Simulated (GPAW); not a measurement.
**CsPbBr3 (Pm-3m): changed settings of a GW run in GPAW**

Aim: change inputs of a GW run on CsPbBr3 (Pm-3m) and see what moves.

Main program and level: GPAW 26.7.0; LDA and many-body steps on it, plane waves.

**1. Set-up**

It takes space group Pm-3m (No. 221, cubic). Conventional cell: a = 5.949 Å, b = 5.949 Å, c = 5.949 Å, α = 90.00°, β = 90.00°, γ = 90.00°. Cs has 12 Br at 4.21 Å nearest. Nearest to Pb lie 6 Br at 2.97 Å. Nearest to Br lie 2 Pb at 2.97 Å and 4 Cs at 4.21 Å. Farther neighbours and most contacts between anions are not listed.

Coordinates:

```
Cs Pb Br
1.0
     5.94863    0.00000    0.00000
     0.00000    5.94863    0.00000
     0.00000    0.00000    5.94863
Cs Pb Br
1 1 3
Direct
  0.00000 0.00000 0.00000
  0.50000 0.50000 0.50000
  0.50000 0.50000 0.00000
  0.50000 0.00000 0.50000
  0.00000 0.50000 0.50000
```

The cell and positions are those that the Materials Project relaxed with its own functionals (PBE, PBE+U or r2SCAN), kept fixed. Spin-orbit coupling is left out unless a step names it.

**2. Base**

This step: GPAW 26.7.0; G0W0 on LDA, plane waves, PAW.

G0W0 replaces the xc potential by the self-energy, built once from these orbitals. Only a window of levels is corrected, while the sums run over the empty bands that the input names.

File run.py:

```python
import json
import numpy as np
from gpaw.mpi import world
from gpaw.response.g0w0 import G0W0

gw = G0W0('full.gpw',
    filename='gw',
    kpts=[0, 9],
    bands=(20, 24),
    ecut=80,
    nbands=342,
    integrate_gamma='WS',
    mpa={'npoles': 4, 'wrange': [0, 40], 'varpi': 20.0, 'eta0': 0.01, 'eta_rest': 1.0, 'alpha': 1})
gw.calculate()
res = {mode: {k: v for k, v in r.items() if k != 'sigma_eskwn'}
       for mode, r in gw.all_results.items()}

if world.rank == 0:
    with open('result.json', 'w') as f:
        json.dump(res, f, default=lambda x: x.tolist())
```

The run is started by

```console
mpirun -n 8 gpaw python run.py
```

Numbers of over 12 decimals in the logs are rounded to 6 here.

The program printed:

```text
Using integrator: PointIntegrator
FrequencyGridDescriptor(from 0.000+0.010j to 40.000+20.000j eV, 8 points)
Nonperiodic BCs:  [False False False]
Using integrator: PointIntegrator
FrequencyGridDescriptor(from 0.000+0.010j to 40.000+20.000j eV, 8 points)
Nonperiodic BCs:  [False False False]
  ___  _ _ _
 |   || | | |
 | | || | | |
 |__ ||_____|
 |___|

BZ k-points: Symmetries present (total): 48

  [... matrices ...]
64 k-points: 4 x 4 x 4 Monkhorst-Pack grid + [1/8,1/8,1/8]
10 k-points in the irreducible part of the Brillouin zone
       k-points in crystal coordinates                weights
   0:     0.00000000    0.00000000    0.00000000          1/64
   1:     0.25000000    0.00000000    0.00000000          6/64
   2:     0.25000000    0.25000000    0.00000000         12/64
   3:     0.25000000    0.25000000    0.25000000          8/64
   4:     0.50000000    0.00000000    0.00000000          3/64
   5:     0.50000000    0.25000000    0.00000000         12/64
   6:     0.50000000    0.25000000    0.25000000         12/64
   7:     0.50000000    0.50000000    0.00000000          3/64
   8:     0.50000000    0.50000000    0.25000000          6/64
   9:     0.50000000    0.50000000    0.50000000          1/64

Distributing spins, k-points and bands (1 x 2 x 4) over 8 processes
Number of blocks: 1

Quasi particle states:
k-points (IBZ indices): [0, 9]
Band range: (20, 24)
  [... matrices ...]
Computational parameters:
Plane wave cut-off: 80 eV
Number of bands: 342
Coulomb cutoff: None
Broadening: 0.1 eV

fxc modes: GW
Kernel: RPA
Using multipole approximation:
  Number of poles: 4
  Energy range: Re(E[-1]) = 1.470 Hartree
  Imaginary range: Im(E[-1]) = 0.735 Hartree
  Imaginary shift: Im(E[1]) = 0.037 Hartree
  Imaginary Origin shift: Im(E[0])= 0.000 Hartree
Summing all q:

Calculating screened Coulomb potential
No Coulomb truncation
FrequencyGridDescriptor(from 0.000+0.010j to 40.000+20.000j eV, 8 points)
Removing empty qpoint cache files...

Calculating chi0 body with:
    Ground state adapter containing:
    Number of spins: 1
    Number of kpoints: 64
    Number of irreducible kpoints: 10
    Number of completely occupied states: 22
    Number of partially occupied states: 22
    Occupied states memory: 9.063720703125 M / cpu

    Linear response parametrization:
    q_c: [0.0, 0.0, 0.0]
    Number of frequency points: 8
    Planewave cutoff: 80.0
    Number of bands: 342
    Number of planewaves: 341
    Broadening (eta): 1e-06
    comm.size: 8
    kncomm.size: 8
    blockcomm.size: 1

    Memory estimate of potentially large arrays:
        chi0_wGG: 14.194458 M / cpu
Integrating chi0 body.

Symmetries of q_c:
    Direct symmetries (Uq -> q): 48
    Indirect symmetries (TUq -> q): 0
In total 48 allowed symmetries.

  [... matrices ...]
10 groups of equivalent kpoints. 84.375% reduction.

Integral kind: response function
Integrating chi0 head and wings.

Symmetries of q_c:
    Direct symmetries (Uq -> q): 48
    Indirect symmetries (TUq -> q): 0
In total 48 allowed symmetries.

  [... matrices ...]
10 groups of equivalent kpoints. 84.375% reduction.

Integral kind: response function wings

Calculating chi0 body with:
    Ground state adapter containing:
    Number of spins: 1
    Number of kpoints: 64
    Number of irreducible kpoints: 10
    Number of completely occupied states: 22
    Number of partially occupied states: 22
    Occupied states memory: 9.063720703125 M / cpu

[... the further q-points ...]

Results:
f:      Occupation numbers
eps:     KS-eigenvalues [eV]
vxc:     KS vxc [eV]
exx:     Exact exchange [eV]
sigma:   Self-energies [eV]
dsigma:  Self-energy derivatives
Z:       Renormalization factors
qp:      QP-energies [eV]

k-point 0 (0): (0.000, 0.000, 0.000)                GW
band       f     eps     vxc     exx   sigma  dsigma       Z      qp
                                                                   GW
  20   1.000   0.044 -15.612 -19.179   2.507  -0.350   0.741  -0.742
  21   1.000   0.044 -15.612 -19.179   2.507  -0.350   0.741  -0.742
  22   0.000   4.667  -7.661  -3.651  -3.106  -0.214   0.824   5.412
  23   0.000   5.937  -7.280  -3.214  -3.116  -0.216   0.822   6.719

k-point 1 (9): (0.500, 0.500, 0.500)                GW
band       f     eps     vxc     exx   sigma  dsigma       Z      qp
                                                                   GW
  20   1.000   0.411 -15.974 -19.522   2.480  -0.343   0.744  -0.383
  21   1.000   1.810 -17.890 -19.022   1.000  -0.292   0.774   1.707
  22   0.000   3.291 -12.054  -8.085  -2.983  -0.260   0.794   4.074
  23   0.000   3.291 -12.054  -8.085  -2.983  -0.260   0.794   4.074
```

It took 7.1 min on 8 MPI ranks of Intel Xeon Platinum 8488C (Sapphire Rapids), shared host; peak memory 5 GiB; 56 min of CPU time.

Numbers from this step:

- G0W0 gap on the points computed: 2.366 eV
- least direct G0W0 gap on the computed points: 2.366 eV
- Z at the valence top: 0.7740
- Z at the conduction bottom: 0.7937
- starting gap on the mesh: 1.482 eV
- k of the valence top: 0.5, 0.5, 0.5
- k of the conduction bottom: 0.5, 0.5, 0.5

The gap on the mesh goes from 1.48 eV to 2.37 eV, a correction of +0.88 eV.

**3. Number of poles**

Edit run.py of step 2 so:

```diff
@@ -12,3 +12,3 @@
     integrate_gamma='WS',
-    mpa={'npoles': 4, 'wrange': [0, 40], 'varpi': 20.0, 'eta0': 0.01, 'eta_rest': 1.0, 'alpha': 1})
+    mpa={'npoles': 6, 'wrange': [0, 30], 'varpi': 20.0, 'eta0': 0.01, 'eta_rest': 1.0, 'alpha': 1})
 gw.calculate()
```

The run is started by

```console
mpirun -n 8 gpaw python run.py
```

The program printed:

```text
Using integrator: PointIntegrator
FrequencyGridDescriptor(from 0.000+0.010j to 30.000+20.000j eV, 12 points)
Nonperiodic BCs:  [False False False]
Using integrator: PointIntegrator
FrequencyGridDescriptor(from 0.000+0.010j to 30.000+20.000j eV, 12 points)
Nonperiodic BCs:  [False False False]
  ___  _ _ _
 |   || | | |
 | | || | | |
 |__ ||_____|
 |___|

BZ k-points: Symmetries present (total): 48

  [... matrices ...]
64 k-points: 4 x 4 x 4 Monkhorst-Pack grid + [1/8,1/8,1/8]
10 k-points in the irreducible part of the Brillouin zone
       k-points in crystal coordinates                weights
   0:     0.00000000    0.00000000    0.00000000          1/64
   1:     0.25000000    0.00000000    0.00000000          6/64
   2:     0.25000000    0.25000000    0.00000000         12/64
[...]
8:     0.50000000    0.50000000    0.25000000          6/64
   9:     0.50000000    0.50000000    0.50000000          1/64

Distributing spins, k-points and bands (1 x 2 x 4) over 8 processes
Number of blocks: 1

Quasi particle states:
k-points (IBZ indices): [0, 9]
Band range: (20, 24)
  [... matrices ...]
Computational parameters:
Plane wave cut-off: 80 eV
Number of bands: 342
Coulomb cutoff: None
Broadening: 0.1 eV

fxc modes: GW
Kernel: RPA
Using multipole approximation:
  Number of poles: 6
  Energy range: Re(E[-1]) = 1.102 Hartree
  Imaginary range: Im(E[-1]) = 0.735 Hartree
  Imaginary shift: Im(E[1]) = 0.037 Hartree
  Imaginary Origin shift: Im(E[0])= 0.000 Hartree
Summing all q:

Calculating screened Coulomb potential
No Coulomb truncation
FrequencyGridDescriptor(from 0.000+0.010j to 30.000+20.000j eV, 12 points)
Removing empty qpoint cache files...

Calculating chi0 body with:
    Ground state adapter containing:
    Number of spins: 1
[...]
q_c: [0.0, 0.0, 0.0]
    Number of frequency points: 12
    Planewave cutoff: 80.0
    Number of bands: 342
    Number of planewaves: 341
    Broadening (eta): 1e-06
    comm.size: 8
    kncomm.size: 8
    blockcomm.size: 1

    Memory estimate of potentially large arrays:
        chi0_wGG: 21.291687 M / cpu
Integrating chi0 body.

Symmetries of q_c:
    Direct symmetries (Uq -> q): 48
    Indirect symmetries (TUq -> q): 0
In total 48 allowed symmetries.

  [... matrices ...]
10 groups of equivalent kpoints. 84.375% reduction.

Integral kind: response function
Integrating chi0 head and wings.

Symmetries of q_c:
    Direct symmetries (Uq -> q): 48
    Indirect symmetries (TUq -> q): 0
In total 48 allowed symmetries.

  [... matrices ...]
10 groups of equivalent kpoints. 84.375% reduction.

Integral kind: response function wings

Calculating chi0 body with:
    Ground state adapter containing:
    Number of spins: 1
    Number of kpoints: 64
    Number of irreducible kpoints: 10
    Number of completely occupied states: 22
    Number of partially occupied states: 22
    Occupied states memory: 9.063720703125 M / cpu

[... the further q-points ...]

Results:
f:      Occupation numbers
eps:     KS-eigenvalues [eV]
vxc:     KS vxc [eV]
exx:     Exact exchange [eV]
sigma:   Self-energies [eV]
dsigma:  Self-energy derivatives
Z:       Renormalization factors
qp:      QP-energies [eV]

k-point 0 (0): (0.000, 0.000, 0.000)                GW
band       f     eps     vxc     exx   sigma  dsigma       Z      qp
                                                                   GW
  20   1.000   0.044 -15.612 -19.179   2.508  -0.365   0.733  -0.732
  21   1.000   0.044 -15.612 -19.179   2.508  -0.365   0.733  -0.732
  22   0.000   4.667  -7.661  -3.651  -3.113  -0.217   0.822   5.404
[...]
k-point 1 (9): (0.500, 0.500, 0.500)                GW
band       f     eps     vxc     exx   sigma  dsigma       Z      qp
                                                                   GW
[...]
22   0.000   3.291 -12.054  -8.085  -2.956  -0.265   0.790   4.091
  23   0.000   3.291 -12.054  -8.085  -2.956  -0.265   0.790   4.091
```

Run time: 9.8 min. Hardware: 8 MPI ranks; peak memory 6.8 GiB.

Numbers from this step:

- G0W0 gap on the points computed: 2.379 eV
- least direct G0W0 gap on the computed points: 2.379 eV
- Z at the valence top: 0.7716
- Z at the conduction bottom: 0.7903
- starting gap on the mesh: 1.482 eV
- k of the valence top: 0.5, 0.5, 0.5
- k of the conduction bottom: 0.5, 0.5, 0.5

Against G0W0 in GPAW (4×4×4 mesh, 342 bands, screening to 80 eV, multipole), the gap moves by +0.013 eV.

**4. The runs together**

Times are wall times on 8 MPI ranks of Intel Xeon Platinum 8488C (Sapphire Rapids), shared host, good to a factor of about two.

```csv
run,mesh,bands,screening cutoff (eV),DFT gap (eV),gap on the mesh (eV),direct (eV),time
base,4×4×4,342,80,1.482,2.366,2.366,7.1 min
number of poles,4×4×4,342,80,1.482,2.379,2.379,9.8 min
```

**5. Outcome**

```
base            : 2.366 eV
number of poles : 2.379 eV
known limits    : not at the basis limit; no spin-orbit coupling
```

**Reading.** Number of poles: +0.013 eV against base. Bands and cutoff are finite, so the gap is not at the basis limit. The miss can reach some tenths of an eV and take either sign; the mesh is an error of its own. These stock PAW sets were not made for GW; the filled d or f shell of Br lies in the frozen core, which bears on start and correction. In the G0W0 runs levels were corrected at 2 k points alone, so a gap called «on the mesh» is the least over those, and an edge elsewhere would be missed. Where an edge is built on 6p states of lead, bismuth or thallium, scalar-relativistic gaps usually stand too wide, by a few tenths to over one eV. This is the ideal cubic cell; many perovskites, halides above all, are cubic only on average, and local tilts or off-centring can widen the gap. The many-body steps are scalar-relativistic: spin-orbit coupling is not in them.

[Paths, hosts, dates, memory and timing lines, banners, echoed tables and standing remarks are left out of the program output.]

[Logs are printed without paths, hosts, clocks, repeated set-up lines and the standing remarks that a program may print on its own settings, such as how far it seeks lower states.]

[Runs of the session that timed out or met a known fault of the program may be left out.]

[Hosts, paths, dates, database ids (printed as entryN), source tags and the programs' standing remarks are cut or masked in the printed files.]
